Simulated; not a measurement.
## AlPO4 (P3_121): the host for defect calculations

Aim: the runs on the perfect crystal AlPO4 (P3_121) that a defect calculation needs first.

Program: an electronic-structure code. Level of theory: plane-wave PAW DFT, PBEsol; relaxation of the host's cell and atoms, in the first sound run; inputs show where later runs differ. Results are calculated unless marked as measured.

### 1. The structure

It takes space group P3_121 (No. 152, trigonal). The conventional cell has a = 4.942 Å, b = 4.942 Å, c = 10.956 Å, α = 90.00°, β = 90.00°, γ = 120.00°. Al has 4 O at 1.73 to 1.74 Å nearest. Nearest to P lie 4 O at 1.52 to 1.53 Å. Nearest to O lie 1 P at 1.52 Å and 1 Al at 1.74 Å. O has 1 P at 1.53 Å and 1 Al at 1.73 Å nearest. Farther neighbours and most contacts between anions are not listed.

### 2. Host cell relaxation

Cell and atoms are relaxed together, until forces and stress fall under their thresholds.

File cell/input.yaml:

```yaml
crystal:
  lattice:
    - [4.9422369, 0.0, 0.0]
    - [-2.4711185, 4.2801027, 0.0]
    - [0.0, 0.0, 10.9555126]
  atoms:
    - { symbol: Al, position: [0.46561368, 0.0, 0.33333333] }
    - { symbol: Al, position: [0.0, 0.46561368, 0.66666667] }
    - { symbol: Al, position: [0.53438632, 0.53438632, 0.0] }
    - { symbol: P, position: [0.46570749, 0.0, 0.83333333] }
    - { symbol: P, position: [0.0, 0.46570749, 0.16666667] }
    - { symbol: P, position: [0.53429251, 0.53429251, 0.5] }
    - { symbol: O, position: [0.2590466, 0.41505369, 0.11682014] }
    - { symbol: O, position: [0.58494631, 0.84399291, 0.45015347] }
    - { symbol: O, position: [0.15600709, 0.7409534, 0.78348681] }
    - { symbol: O, position: [0.84399291, 0.58494631, 0.54984653] }
    - { symbol: O, position: [0.7409534, 0.15600709, 0.21651319] }
    - { symbol: O, position: [0.41505369, 0.2590466, 0.88317986] }
    - { symbol: O, position: [0.41631759, 0.29364769, 0.397295] }
    - { symbol: O, position: [0.70635231, 0.1226699, 0.73062833] }
    - { symbol: O, position: [0.8773301, 0.58368241, 0.06396167] }
    - { symbol: O, position: [0.1226699, 0.70635231, 0.26937167] }
    - { symbol: O, position: [0.58368241, 0.8773301, 0.93603833] }
    - { symbol: O, position: [0.29364769, 0.41631759, 0.602705] }
basis:
  ecutwfc: 420
  xc_grid: 2
hamiltonian:
  xc: pbesol
kpoints:
  mp_grid: { grid: [7, 7, 3] }
scf:
  occupations: { method: fixed }
  max_iter: 100
relax:
  f_tol: 0.005
  max_steps: 60
  cell: {}
output:
  forces: true
  stress: true
checkpoint:
  write: "../cell.run"
  compress: false
  write_wavefunctions: false
  write_every: 100000
```

On the command line:

```console
$ dft run input.yaml --threads 4 --pin off --max-ram 7536MiB --backend cpu --events-out ev --progress --plain --runs-dir out
```

Numbers of over 12 decimals in the logs are rounded to 6 here.

The program printed:

```text
[... repeated set-up lines and file paths are left out, and long positions are rounded to six places ...]
Engine: dft, x86_64-unknown-linux-gnu
Pseudopotentials: kind: paw
Pseudopotential: Al, paw, valence charge 3, recommended cutoff 420 eV (normal), Al.paw
Pseudopotential: P, paw, valence charge 5, recommended cutoff 420 eV (normal), P.paw
Pseudopotential: O, paw, valence charge 6, recommended cutoff 420 eV (normal), O.paw
Functional definition: PBEsol
  exchange = pbesol_x
  correlation = pbesol_c
Crystal: 18 atoms, lattice volume = 231.745 Å³
Basis set: ecut = 420 eV, 4543 PW (Γ), exchange–correlation on 72×72×150 points (8 copies of the dense FFT grid, shifted against one another)
Bands: 66, of which v1, the nominal top of the filled ones, is band 48 counted from 1 (47 counted from 0)
Symmetry: 6 space group operations
Space group: P3121 (ITA 152), of the structure as read, at distance tolerance 6.1e-5 Å
k-points: 20 of 147 (time reversal used)
Non-local potential: Al, projectors of the file, l = 0: 2, l = 1: 2, l = 2: 1
Non-local potential: P, projectors of the file, l = 0: 2, l = 1: 2, l = 2: 2
Non-local potential: O, projectors of the file, l = 0: 2, l = 1: 2, l = 2: 1
PAW form: soft (Blöchl's): semilocal exchange-correlation on the pseudo side does not see the compensation charge
PAW frozen core: Al, regenerated for the run's functional, and the local potential with it (the file was generated under x = pbe(κ = 0.804, μ = 0.219515), c = pbe(β = 0.066725))
PAW frozen core: P, regenerated for the run's functional, and the local potential with it (the file was generated under x = pbe(κ = 0.804, μ = 0.219515), c = pbe(β = 0.066725))
PAW frozen core: O, regenerated for the run's functional, and the local potential with it (the file was generated under x = pbe(κ = 0.804, μ = 0.219515), c = pbe(β = 0.066725))
PAW one-centre angular grid: Al, 110 points (default); XC on 64 Gauss nodes
PAW one-centre angular grid: P, 110 points (default); XC on 64 Gauss nodes
PAW one-centre angular grid: O, 110 points (default); XC on 64 Gauss nodes
Initial density: superposition of atomic densities (neutral atoms: chi_scale 0, normalization atom), corrected by the library's trained network
Initial wavefunctions: pseudopotential atomic-orbital guess
Functional: x = pbesol(κ = 0.804, μ = 0.123457), c = pbesol(β = 0.046)
SCF iter   1: F=—  HF=-10541.454193 eV  |F-HF|=—  |Δ(HF+E_count)|=         —  Δρ=1.13e-2  dr2=2.22e-1  ethr=1.77e-3  ⟨swp⟩=5.5  Hψ=5447  notcnv=0  defer=315
preconditioner: auto → Resta (q_TF=auto, 2.356 Å⁻¹)  ε∞=3.0  [insulator: Δε(μ)=5.700 eV  Ē_g=16.852 eV  n_scr=50 (ndim 8)  ℏωp=23.9 eV  f_vac=0.125  ε∞_Penn≈3.0]
SCF iter   2: F=—  HF=-10541.391668 eV  |F-HF|=—  |Δ(HF+E_count)|=   6.25e-2  Δρ=1.55e-3  dr2=3.33e-3  ethr=2.31e-4  ⟨swp⟩=3.0  Hψ=2253  notcnv=0  defer=319
SCF iter   3: F=—  HF=-10541.392519 eV  |F-HF|=—  |Δ(HF+E_count)|=   8.52e-4  Δρ=7.26e-4  dr2=9.71e-4  ethr=3.47e-6  ⟨swp⟩=2.5  Hψ=1876  notcnv=0  defer=140
automatic band count: iteration 3 solves 57 bands in place of 66: the levels show a gap, and the empty bands left out lie too high to hold charge; the band table lists the bands solved (type scf.n_extra_bands for more)
SCF iter   4: F=—  HF=-10541.393077 eV  |F-HF|=—  |Δ(HF+E_count)|=   5.58e-4  Δρ=2.04e-4  dr2=1.11e-4  ethr=1.01e-6  ⟨swp⟩=3.0  Hψ=2133  notcnv=0  defer=138
SCF iter   5: F=—  HF=-10541.393142 eV  |F-HF|=—  |Δ(HF+E_count)|=   6.45e-5  Δρ=4.73e-5  dr2=6.28e-6  ethr=1.16e-7  ⟨swp⟩=2.0  Hψ=1774  notcnv=0  defer=139
SCF iter   6: F=—  HF=-10541.392801 eV  |F-HF|=—  |Δ(HF+E_count)|=   3.40e-4  Δρ=3.49e-5  dr2=2.19e-6  ethr=6.54e-9  ⟨swp⟩=2.0  Hψ=2163  notcnv=0  defer=127
SCF iter   7: F=-10541.392802 eV  HF=-10541.392802 eV  |F-HF|=1.10e-7  |Δ(HF+E_count)|=   5.99e-7  Δρ=4.73e-6  dr2=5.28e-8  ethr=1.04e-10  ⟨swp⟩=4.0  Hψ=5375  notcnv=0
SCF 1 converged in 7 iterations: F = -10541.392802 eV  dr2 = 5.28e-8
  greatest PAW one-centre occupation: 0.863 electrons in one spin orbital (limit 2), on the O atom at site 9 (counted from 0), in its partial waves of l = 0
relax step   1: F+E_penalty+E_count = -10541.39280208 eV  Δ(F+E_penalty+E_count) = +0.000e0 eV  max|allowed force component| = 4.524e-1 eV/Å  Δτ_max = 0.0000 Å  P = +3.578 GPa  Ω = 231.745 Å³  (7 SCF iters, dr2 threshold 1.00e-7 eV, accepted)
[... the SCF cycles and remarks between the steps are left out from here to the last step ...]
relax step   2: F+E_penalty+E_count = -10541.42186660 eV  Δ(F+E_penalty+E_count) = -2.906e-2 eV  max|allowed force component| = 2.444e-1 eV/Å  Δτ_max = 0.0030 Å  P = +1.844 GPa  Ω = 233.841 Å³  energy of the carried Pulay correction = -8.422e-3 eV  (5 SCF iters, dr2 threshold 1.80e-6 eV, accepted)
relax step   3: F+E_penalty+E_count = -10541.42754961 eV  Δ(F+E_penalty+E_count) = -5.683e-3 eV  max|allowed force component| = 3.666e-2 eV/Å  Δτ_max = 0.0033 Å  P = +0.041 GPa  Ω = 236.068 Å³  energy of the carried Pulay correction = -1.729e-2 eV  (5 SCF iters, dr2 threshold 1.80e-6 eV, accepted)
relax step   4: F+E_penalty+E_count = -10541.42968748 eV  Δ(F+E_penalty+E_count) = -2.138e-3 eV  max|allowed force component| = 1.562e-2 eV/Å  Δτ_max = 0.0041 Å  P = +0.005 GPa  Ω = 235.724 Å³  energy of the carried Pulay correction = -1.592e-2 eV  (5 SCF iters, dr2 threshold 8.40e-8 eV, accepted)
relax step   5: F+E_penalty+E_count = -10541.43001449 eV  Δ(F+E_penalty+E_count) = -3.270e-4 eV  max|allowed force component| = 1.586e-3 eV/Å  Δτ_max = 0.0011 Å  P = -0.003 GPa  Ω = 235.645 Å³  energy of the carried Pulay correction = -1.561e-2 eV  (5 SCF iters, dr2 threshold 1.52e-8 eV, accepted)
relax step   6: F+E_penalty+E_count = -10541.44724311 eV  Δ(F+E_penalty+E_count) = -1.723e-2 eV  max|allowed force component| = 1.935e-3 eV/Å  Δτ_max = 0.0000 Å  P = +0.132 GPa  Ω = 235.645 Å³  stress off target by 1.35e-1 GPa  SCF on the basis re-selected at this cell (its energy is not comparable with the rows above)  (5 SCF iters)
relax step   7: F+E_penalty+E_count = -10541.44427382 eV  Δ(F+E_penalty+E_count) = +2.969e-3 eV  max|allowed force component| = 8.315e-3 eV/Å  Δτ_max = 0.0070 Å  P = +0.013 GPa  Ω = 236.473 Å³  energy of the carried Pulay correction = -3.342e-3 eV  (7 SCF iters, dr2 threshold 4.53e-8 eV, accepted)
relax step   8: F+E_penalty+E_count = -10541.44368431 eV  Δ(F+E_penalty+E_count) = +5.895e-4 eV  max|allowed force component| = 1.190e-3 eV/Å  Δτ_max = 0.0016 Å  P = -0.001 GPa  Ω = 236.622 Å³  energy of the carried Pulay correction = -3.950e-3 eV  (6 SCF iters, dr2 threshold 4.32e-9 eV, accepted)
iter 1 solved again at ethr=4.63e-8 eV; its pass at ethr=3.10e-3 eV (dr2=4.44e-5 eV) is discarded
SCF iter   1: F=—  HF=-10541.447855 eV  |F-HF|=—  |Δ(HF+E_count)|=         —  Δρ=4.75e-5  dr2=5.00e-7  ethr=4.63e-8  ⟨swp⟩=4.3  Hψ=9346  notcnv=0  defer=319
SCF iter   2: F=—  HF=-10541.447565 eV  |F-HF|=—  |Δ(HF+E_count)|=   2.90e-4  Δρ=2.29e-5  dr2=1.24e-7  ethr=5.21e-10  ⟨swp⟩=2.2  Hψ=2087  notcnv=0  defer=319
SCF iter   3: F=—  HF=-10541.447577 eV  |F-HF|=—  |Δ(HF+E_count)|=   1.28e-5  Δρ=7.52e-6  dr2=1.19e-8  ethr=1.29e-10  ⟨swp⟩=2.0  Hψ=1688  notcnv=0  defer=319
SCF iter   4: F=—  HF=-10541.447579 eV  |F-HF|=—  |Δ(HF+E_count)|=   1.32e-6  Δρ=3.41e-7  dr2=1.83e-10  ethr=1.00e-12  ⟨swp⟩=4.1  Hψ=5648  notcnv=0
SCF iter   5: F=-10541.447579 eV  HF=-10541.447579 eV  |F-HF|=1.64e-11  |Δ(HF+E_count)|=  1.13e-10  Δρ=1.18e-7  dr2=2.47e-11  ethr=1.00e-12  ⟨swp⟩=4.8  Hψ=4116  notcnv=0
SCF 9 converged in 5 iterations: F = -10541.447579 eV  dr2 = 2.47e-11
relax step   9: F+E_penalty+E_count = -10541.44757865 eV  Δ(F+E_penalty+E_count) = -3.894e-3 eV  max|allowed force component| = 1.193e-3 eV/Å  Δτ_max = 0.0000 Å  P = +0.013 GPa  Ω = 236.622 Å³  stress off target by 1.83e-2 GPa  SCF on the basis re-selected at this cell (its energy is not comparable with the rows above)  (5 SCF iters)
basis re-selected at this cell: Δ(F+E_penalty+E_count) = -3.894e-3 eV, ΔP = +0.014 GPa vs the last step (what re-selecting the basis moved, of the pressure what is left beyond the Pulay correction that the steps carried, after the strain that the cell walked [...]
SCF converged after 5 iterations
Free energy (F): -10541.447579 eV
Harris-Foulkes:  -10541.447579 eV  (|F-HF|=1.64e-11)
Internal energy: -10541.447579 eV  (E = F + TS)
E sigma→0 (E₀):  -10541.447579 eV
Fermi energy:    2.010691 eV
--- Per-component energies (eV) ---
  E_band       = -470.421592
  E_kinetic    = 2443.617433
  E_local      = -6227.730838  (includes V_loc(G=0)·N_el)
  E_nonlocal   = 702.868440
  E_hartree    = 2243.509173
  E_xc         = -1183.273878
  E_vxc        = -1401.084079  (∫ρ·V_xc dr)
  E_paw        = -4865.622796  (= ΣΔE_a)
  E_vpaw       = -475.141285  (= ΣTr[D̂ρ^β])
  E_aug_tail   = 0.030341  (compensation charges beyond the density's cutoff)
  E_ewald      = -3655.464613
  E_core_change = 0.619160  (= ΣΔE_core)
  E_smearing   = -0.000000  (= −TS)
  E_closure    = -0.000000  (closes the sum)
  Σ components = -10541.447579   (vs F -10541.447579, Δ=0.00e0)
--- Forces (eV/Å), atoms counted from 1 ---
  atom   1  Al     0.00063750     0.00000000    -0.00000000
  atom   2  Al    -0.00031875     0.00055209     0.00000000
  atom   3  Al    -0.00031875    -0.00055209     0.00000000
  atom   4  P      0.00054899     0.00000000    -0.00000000
  atom   5  P     -0.00027450     0.00047544     0.00000000
  atom   6  P     -0.00027450    -0.00047544     0.00000000
  atom   7  O      0.00083408     0.00018848    -0.00119312
  atom   8  O     -0.00058027     0.00062810    -0.00119312
  atom   9  O     -0.00025381    -0.00081658    -0.00119312
  atom  10  O      0.00083408    -0.00018848     0.00119312
  atom  11  O     -0.00058027    -0.00062810     0.00119312
  atom  12  O     -0.00025381     0.00081658     0.00119312
  atom  13  O     -0.00057394     0.00101942     0.00077456
  atom  14  O     -0.00059588    -0.00100676     0.00077456
  atom  15  O      0.00116982    -0.00001266     0.00077456
  atom  16  O     -0.00057394    -0.00101942    -0.00077456
  atom  17  O     -0.00059588     0.00100676    -0.00077456
  atom  18  O      0.00116982     0.00001266    -0.00077456
  max |Σ_I F_I| component: 9.30e-17 eV/Å
--- Stress (GPa, compression-positive) ---
        0.018312       0.000000       0.000000
        0.000000       0.018312       0.000000
        0.000000       0.000000       0.002655
  P = ⅓ Tr σ = 0.0131 GPa (0.131 kbar)
--- Relaxed structure (7 steps of the walk, 7 accepted, 2 SCFs on fresh bases) ---
  F+E_penalty+E_count = -10541.44757865 eV   max|allowed force component| = 1.193e-3 eV/Å   (the final SCF, on the basis selected at the relaxed cell)
  cell:  # Å, volume = 236.6217 Å³
    - [4.978842, 2.9081326180978263e-8, 1.1015294393856834e-17]
    - [-2.489421, 4.311804, -5.507647204446052e-18]
    - [2.4417728057951895e-17, 0, 11.022171]
  atoms:
    - { symbol: Al, position: [0.467172, 1.3907718659856795e-19, 0.333333] }
    - { symbol: Al, position: [5.224161913231536e-17, 0.467172, 0.666667] }
    - { symbol: Al, position: [0.532828, 0.532828, 0] }
    - { symbol: P, position: [0.467321, 1.4554491403948587e-19, 0.833333] }
    - { symbol: P, position: [1.1020491943778004e-16, 0.467321, 0.166667] }
    - { symbol: P, position: [0.532679, 0.532679, 0.5] }
    - { symbol: O, position: [0.257295, 0.414459, 0.116201] }
    - { symbol: O, position: [0.585541, 0.842835, 0.449534] }
    - { symbol: O, position: [0.157165, 0.742705, 0.782867] }
    - { symbol: O, position: [0.842835, 0.585541, 0.550466] }
    - { symbol: O, position: [0.742705, 0.157165, 0.217133] }
    - { symbol: O, position: [0.414459, 0.257295, 0.883799] }
    - { symbol: O, position: [0.415364, 0.291065, 0.397514] }
    - { symbol: O, position: [0.708935, 0.124299, 0.730847] }
    - { symbol: O, position: [0.875701, 0.584636, 0.064181] }
    - { symbol: O, position: [0.124299, 0.708935, 0.269153] }
    - { symbol: O, position: [0.584636, 0.875701, 0.935819] }
    - { symbol: O, position: [0.291065, 0.415364, 0.602486] }
```

It took 23 s on 4 threads of Intel Xeon 6975P-C (Granite Rapids), shared host; peak memory 0.89 GiB.

Step by step:

| step | energy less that of the first step (eV) | largest force component (eV/Å) | pressure (GPa) | volume (Å³) |
| --- | --- | --- | --- | --- |
| 1 | 0.0000 | 0.4524 | 3.58 | 231.75 |
| 2 | -0.0291 | 0.2444 | 1.84 | 233.84 |
| 3 | -0.0347 | 0.0367 | 0.04 | 236.07 |
| 4 | -0.0369 | 0.0156 | 0.00 | 235.72 |
| 5 | -0.0372 | 0.0016 | 0.00 | 235.65 |
| 6 | -0.0544 | 0.0019 | 0.13 | 235.65 |
| 7 | -0.0515 | 0.0083 | 0.01 | 236.47 |
| 8 | -0.0509 | 0.0012 | 0.00 | 236.62 |
| 9* | -0.0548 | 0.0012 | 0.01 | 236.62 |

Relaxation steps marked * repeat the geometry before them on a plane-wave basis chosen anew for their cell, so energy and pressure can jump there. The log counts 2 steps on a newly chosen plane-wave basis, not all of them marked here; energy and pressure can jump at such steps.

The run keeps the 6 symmetry operations that it works with, so distortions that break them were not tested.

| conventional cell, symmetrised | before | after | change |
| --- | --- | --- | --- |
| a (Å) | 4.942 | 4.979 | +0.7 % |
| b (Å) | 4.942 | 4.979 | +0.7 % |
| c (Å) | 10.956 | 11.022 | +0.6 % |
| volume (Å³/atom) | 12.87 | 13.15 | +2.1 % |

The atoms that moved most (Å, as changes of fractional coordinates times the final cell):

| atom | dx | dy | dz | length |
| --- | --- | --- | --- | --- |
| O16 | 0.002 | 0.011 | -0.002 | 0.012 |
| O14 | 0.009 | 0.007 | 0.002 | 0.012 |
| O18 | -0.010 | -0.004 | -0.002 | 0.012 |
| O13 | 0.002 | -0.011 | 0.002 | 0.012 |
| O17 | 0.009 | -0.007 | -0.002 | 0.012 |
| O15 | -0.010 | 0.004 | 0.002 | 0.012 |
| O9 | 0.001 | 0.008 | -0.007 | 0.010 |
| O11 | 0.006 | 0.005 | 0.007 | 0.010 |

This step gave:

```
pressure : 0.01309 GPa
```

The relaxation ends with a largest force component of 0.0012 eV/Å and a pressure of 0.01 GPa.

(Continued in part 2 of 4.)

[Logs are printed without paths, hosts, clocks, repeated set-up lines and the standing remarks that a program may print on its own settings, such as how far it seeks lower states.]

[Hosts, paths, dates, database ids (printed as entryN), source tags and the programs' standing remarks are cut or masked in the printed files.]

[Runs of the host that timed out are not shown.]

[For some hosts the program warned that the k-mesh of the response run may be too coarse for force constants and the static dielectric constant; such warnings are not always shown.]
